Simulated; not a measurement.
# The substitutional impurity Cu_Al in AlN (F-43m) at charge −1, part 2 of 2

Aim: the structure, spin and electronic states of Cu_Al in AlN (F-43m) with charge −1. The model is a cell of 54 host atoms with 1 Al taken out and 1 Cu put in.

Plane-wave PAW DFT, r2SCAN; relaxation and single points of a defect supercell at fixed charge in a uniform background.

So far: Set-up; Relaxing the atoms, r2SCAN.

### 3. Single point on the relaxed structure

Level of this step: plane-wave PAW DFT, r2SCAN; single point of a charged defect supercell on the structure relaxed with r2SCAN; PAW set soft_1.

Defect states can disperse in a cell of this size, so the energy is taken again at a 2×2×2 shifted mesh, on the relaxed structure. This run also reports how far each state near the gap is spread, and the spin density at the nuclei.

The sampling is now a 2×2×2 shifted mesh.

qm1_M1.point/input.yaml reads:

```yaml
crystal:
  checkpoint: "../qm1_M1.relax.run"
  host: checkpoint
total_charge: -1
basis:
  ecutwfc: 500
  xc_grid: 2
hamiltonian:
  xc: r2scan
  pseudopotentials: { kind: paw, paw: { folder: soft_1 } }
kpoints:
  mp_grid: { grid: [2, 2, 2], shift: [0.5, 0.5, 0.5] }
magnetization:
  spin_polarized: true
  initial_magnetization: 1
  spin_locking: { lock_magnetization: hard }
scf:
  occupations: { method: fermi_dirac, width: 0.01 }
  max_iter: 60
output:
  forces: true
  eigenvalues: true
  charged_corrections:
    epsilon: 4.64
    static_epsilon: 8.51
    defect_position: [0.333333, 0.666667, 0.666667]
  eigenstates: { localisation: true }
  populations: true
  efg: {}
checkpoint:
  read: "../qm1_M1.relax.run"
  write: "../qm1_M1.point.run"
  compress: false
  write_wavefunctions: false
  write_every: 100000
```

The run is started by

```
$ dft run input.yaml --threads 4 --pin off --max-ram 7536MiB --backend cpu --events-out ev --progress --plain --runs-dir out
```

Numbers of over 12 decimals in the logs are rounded to 6 here.

Output:

```text
[...]
crystal.checkpoint: the structure is that of <dir>, a `relax` run, at its step 14: its result, under r2scan at a charge of -1 e; 54 atoms read, 1 with a starting moment; crystal.structure_sha256 for this input is
[...]
Crystal: 54 atoms, lattice volume = 563.102 Å³
Basis set: ecut = 500 eV, 14331 PW (Γ), exchange–correlation on 144×144×144 points (8 copies of the dense FFT grid, shifted against one another)
Bands: 171, of which v1, the nominal top of the filled ones, is band 117 counted from 1 (116 counted from 0)
Symmetry: 1 space group operations
[...]
k-points: 4 of 8 (time reversal used)
[...]
Stability of the state it starts from, as read at its close in the collinear treatment: not read, because the mixer in use, unlike msr1, does not test its closes by its own steps (another_mixer); its run was given moments
Starting moments: Σ|m| = 1 μB on 1 of 54 sites; this step starts from the density that it was given
[...]
SCF iter  15: F=-31144.228181 eV  HF=-31144.228181 eV  |F-HF|=1.42e-8  |Δ(HF+E_count)|=   1.04e-8  Δρ=1.28e-6 (↑8.96e-7 ↓1.28e-6)  dr2=1.03e-8  dr2_τ=1.35e-10  dr2_m=7.21e-10  M=1.000 μB ∫|m|=1.123 μB  ethr=4.29e-11  ⟨swp⟩=9.9  Hψ=5218  notcnv=0
SCF 1 converged in 15 iterations: F = -31144.228181 eV  dr2 = 1.03e-8
[...]
this state was not tested for a lower state beside it, because the mixer in use, unlike msr1, does not test its closes by its own steps (another_mixer; see scf.mixing.algorithm and scf.lower_state_search)
SCF converged after 15 iterations
Magnetization: 1.0000 μB (117.0000 up, 116.0000 down)
Absolute magnetization: 1.1225 μB (∫|ρ↑−ρ↓|, with the PAW one-centre terms)
[...]
Per-site moments (μB) at R_I (Å): [(1.8180184942521873e-6, 0.778372), (-8.519065869190032e-5, 0.780930), (-1.702296737866875e-6, 0.778819), [... 51 left out ...]
Free energy (F): -31144.228181 eV
[...]
Internal energy: -31144.228105 eV  (E = F + TS)
E sigma→0 (E₀):  -31144.228143 eV
Entropy (-TS):   -0.000076 eV (-0.001 meV/atom)
Fermi energy:    8.430216 (↑ 9.662834, ↓ 8.430216) eV
[...]
--- Forces (eV/Å), atoms counted from 1 ---
  atom   1  Al     0.04862640     0.03842058     0.03585107
  atom   2  N     -0.04607344    -0.04264039    -0.04240284
  [... 10 atoms left out ...]
  atom  13  Al     0.06480189    -0.00990046     0.00258373
  [... 4 atoms left out ...]
  atom  18  N     -0.09676312     0.06011485     0.02622227
  [... 2 atoms left out ...]
  atom  21  Al    -0.01638704     0.02338209     0.05357300
  [... 1 atom left out ...]
  atom  23  Al     0.06202442    -0.00164292     0.07177341
  [... 1 atom left out ...]
  atom  25  Al    -0.01180200     0.06341496     0.00454959
  [... 4 atoms left out ...]
  atom  30  N      0.06316979    -0.09152357     0.02206731
  [... 3 atoms left out ...]
  atom  34  N      0.08176051     0.07635126    -0.09571588
  atom  35  Cu    -0.02577937    -0.03022445     0.01642689
  atom  36  N     -0.12378417    -0.12258613    -0.06929589
  [... 16 atoms left out ...]
  atom  53  Al    -0.00135098     0.06312272     0.07233456
  [... 1 atom left out ...]
  max |Σ_I F_I| component: 5.82e-3 eV/Å
--- PAW observables at the nuclei: V_zz in 10²¹ V/m², potentials from the cell's mean, atoms counted from 1 ---
  [... 24 lines on atoms farther from the defect left out ...]
  atom  13  Al V_zz =    -0.983943   η = 0.0576   by run symmetry: allowed
            electrostatic potential = -1230.988051 V   contact ρ = 10108.319101 e/Å³   contact ρ_s (e/Å³): all electrons +0.038186, valence +0.035413
  [... 8 lines on atoms farther from the defect left out ...]
  atom  18  N  V_zz =    +1.608780   η = 0.1396   by run symmetry: allowed
[...]
atom  21  Al V_zz =    -0.714399   η = 0.3071   by run symmetry: allowed
[...]
atom  23  Al V_zz =    -1.344889   η = 0.1447   by run symmetry: allowed
[...]
atom  25  Al V_zz =    -0.991957   η = 0.0560   by run symmetry: allowed
[...]
atom  30  N  V_zz =    +1.557133   η = 0.1457   by run symmetry: allowed
[...]
atom  34  N  V_zz =    +3.421074   η = 0.0428   by run symmetry: allowed
[...]
atom  35  Cu V_zz =   +18.984603   η = 0.7524   by run symmetry: allowed
[...]
atom  36  N  V_zz =    -0.470292   η = 0.6219   by run symmetry: allowed
[...]
atom  53  Al V_zz =    -1.343647   η = 0.1434   by run symmetry: allowed
[...]
--- Charged-cell corrections in eV (Makov–Payne, q = -1.000 e, ε = 4.640 of the electrons, 8.510 with the ions) ---
[...]
E_corr1          = +0.542727  (monopole, q²α_M/2εL)
  F Makov-Payne    = n/a  (the rows are of the electrons' constant alone; dft place-levels tells what screens the charge)
[...]
--- Band table (eV; the first three rows and the last of 8) ---
[...]
[... further k-points left out ...]
--- Löwdin populations: 54 sites ---
  site symbol       q [e]    m [muB]
     0     Al      1.8996    -0.0001
     1      N      6.0530    -0.0001
  [... 10 atoms left out ...]
    12     Al      1.9213     0.0014
  [... 4 atoms left out ...]
    17      N      6.1033     0.0913
  [... 2 atoms left out ...]
    20     Al      1.9156    -0.0021
  [... 1 atom left out ...]
    22     Al      1.9191    -0.0010
  [... 1 atom left out ...]
    24     Al      1.9214     0.0013
  [... 4 atoms left out ...]
    29      N      6.1049     0.0877
  [... 3 atoms left out ...]
    33      N      6.0291     0.2472
    34     Cu     17.8386     0.4903
    35      N      6.1312     0.0300
  [... 16 atoms left out ...]
    52     Al      1.9192    -0.0010
  [... 1 atom left out ...]
  spilling = 0.008021 (of n_electrons = 233.000000)
```

Wall time 1.8 min (4 threads of Arm Neoverse V2, shared host); peak memory 3.1 GiB; 7 min of CPU time.

Under r2SCAN at a 2×2×2 shifted mesh the largest force component on this structure is 0.12 eV/Å, so it isn't at rest in these settings.

From eigenstates.tsv, first k-point; energies on the run's zero. The participation number counts the atoms that a state is spread over, of 54; bands count from 0.

```csv
spin,band,energy (eV),occupation,participation,largest share on,share
down,110,6.642,1.00,31.2,N38,0.05
down,111,6.652,1.00,31.3,N38,0.05
down,112,6.924,1.00,5.4,Cu35,0.40
down,113,7.118,1.00,3.1,Cu35,0.55
down,114,8.181,1.00,3.5,Cu35,0.47
down,115,8.369,1.00,4.0,Cu35,0.43
down,116,8.782,0.00,3.3,Cu35,0.51
down,117,11.949,0.00,48.7,Al37,0.03
down,118,12.019,0.00,48.7,Al39,0.03
down,119,12.020,0.00,48.6,Al15,0.03
down,120,12.132,0.00,53.3,N2,0.02
up,111,6.627,1.00,31.2,N38,0.05
up,112,6.807,1.00,7.5,Cu35,0.32
up,113,6.846,1.00,5.2,Cu35,0.41
up,114,7.572,1.00,6.0,Cu35,0.27
up,115,7.940,1.00,4.3,Cu35,0.40
up,116,8.083,1.00,4.7,Cu35,0.37
up,117,11.943,0.00,48.9,Al37,0.03
up,118,11.999,0.00,49.1,Al7,0.03
up,119,12.015,0.00,48.7,Al15,0.03
up,120,12.114,0.00,53.4,N2,0.02
up,121,12.784,0.00,47.9,Al15,0.03
```

Under r2SCAN at the first k-point of a 2×2×2 shifted mesh, the highest filled state is spin down, spread over 4 of 54 atoms, and the lowest empty one, 0.41 eV above it, is spin down, spread over 3 of 54 atoms.

Valence electrons by atom (Löwdin), nearest atoms first, with the excess over far atoms of the same element, which can also hold differences between inequivalent host sites (the log counts sites from 0):

```csv
atom,distance from the centre (Å),electrons,excess
Cu35,0.02,17.839,-
N34,2.00,6.029,-0.028
N18,2.01,6.103,0.046
N30,2.02,6.105,0.048
N36,2.03,6.131,0.074
Al13,3.07,1.921,0.022
Al23,3.07,1.919,0.020
Al25,3.07,1.921,0.022
```

The largest moments in the atoms' spheres: Cu35 0.53, N34 0.15, N18 0.06, N30 0.06, N36 0.02, N50 0.02 μB.

Contact couplings A = (2/3) μ0 ge μB gN μN ρs / (2S h), for each element's most abundant magnetic isotope:

```csv
atom,isotope,distance from the centre (Å),contact spin density (e/Å³),A (MHz)
Cu35,63Cu,0.02,-0.758,-133.3
N34,14N,2.00,0.394,18.8
Al31,27Al,3.08,0.0534,9.2
Al33,27Al,3.10,-0.0515,-8.9
Al21,27Al,3.08,-0.0477,-8.2
Al51,27Al,3.08,-0.0465,-8.0
Al25,27Al,3.07,0.0387,6.7
Al13,27Al,3.07,0.0382,6.6
N18,14N,2.01,0.134,6.4
N30,14N,2.02,0.127,6.1
```

From the caveats of place-levels on the r2SCAN run of this state at a 2×2×2 shifted mesh, each cut to its opening words:

- charge −1 (1 μB): its alignment with the host at atomic sites is doubtful: the mean over the far sites moves by +0.1693 eV from their farther parts to their nearer, more than [...]
- charge −1 (1 μB): flagged: stability check not made

### 4. Outcome

```
charge                                                                 : −1
total moment                                                           : 1.00 μB, locked in the input
energy gained in the first finished relaxation of this state as set up : 1.68 eV, from the randomly displaced start
largest displacement from the ideal sites                              : 0.14 Å
neighbours of Cu35                                                     : N 1.98, N 2.02, N 2.02, N 2.04, Al 3.06, Al 3.06, Al 3.08, Al 3.08, Al 3.08, Al 3.08, Al 3.08, Al 3.09, Al 3.09, Al 3.09 Å
correction by place-levels, image charge and alignment (r2SCAN)        : 0.15 eV
move of Cu35 off its site                                              : 0.02 Å
highest filled state at the first k-point                              : spin down, spread over 4 of 54 atoms
lowest empty state at the first k-point                                : 0.41 eV above it, spin down, spread over 3 of 54 atoms
largest moment in an atom's sphere                                     : 0.53 μB on Cu35
largest contact hyperfine coupling                                     : -133 MHz (63Cu, Cu35)
```

In words: At charge −1 the cell relaxes by 1.68 eV from its start (a figure that depends in part on that start) in its first finished relaxation; after the last one (r2SCAN) atoms stand up to 0.14 Å from the ideal sites; at the first k-point the highest filled state is spread over 4 of 54 atoms and the lowest empty one lies 0.41 eV above it. place-levels (r2SCAN) holds charge −1 at 1 μB, and puts (0/−1) at 1.61 eV and (−1/−2) at 2.92 eV above the valence top, with a gap of 3.92 eV. The energy fell by 1.681 eV from the randomly displaced start; against the sites as typed, N36 ends farthest off, by 0.14 Å, once the mean shift is taken out. Against a neutral run at the same places, place-levels reads the difference in charge as narrow (1.28 Å where it is widest against the cell, wide from 1.31 Å); the carrier so read can be that of either run. Keep in mind: r2SCAN makes the gap too small and tends to spread out bound carriers; force components of up to 0.12 eV/Å remain in a run at the final settings.

[Logs are printed without paths, hosts, clocks, repeated set-up lines and the standing remarks that a program may print on its own settings, such as how far it seeks lower states.]

[Hosts, paths, dates, database ids (printed as entryN), source tags and the programs' standing remarks are cut or masked in the printed files.]

[A defect's name tells the site on which it was built; relaxed atoms can leave that site.]

[For some hosts the program warned that the k-mesh of the response run may be too coarse for force constants and the static dielectric constant; such warnings are not shown here.]
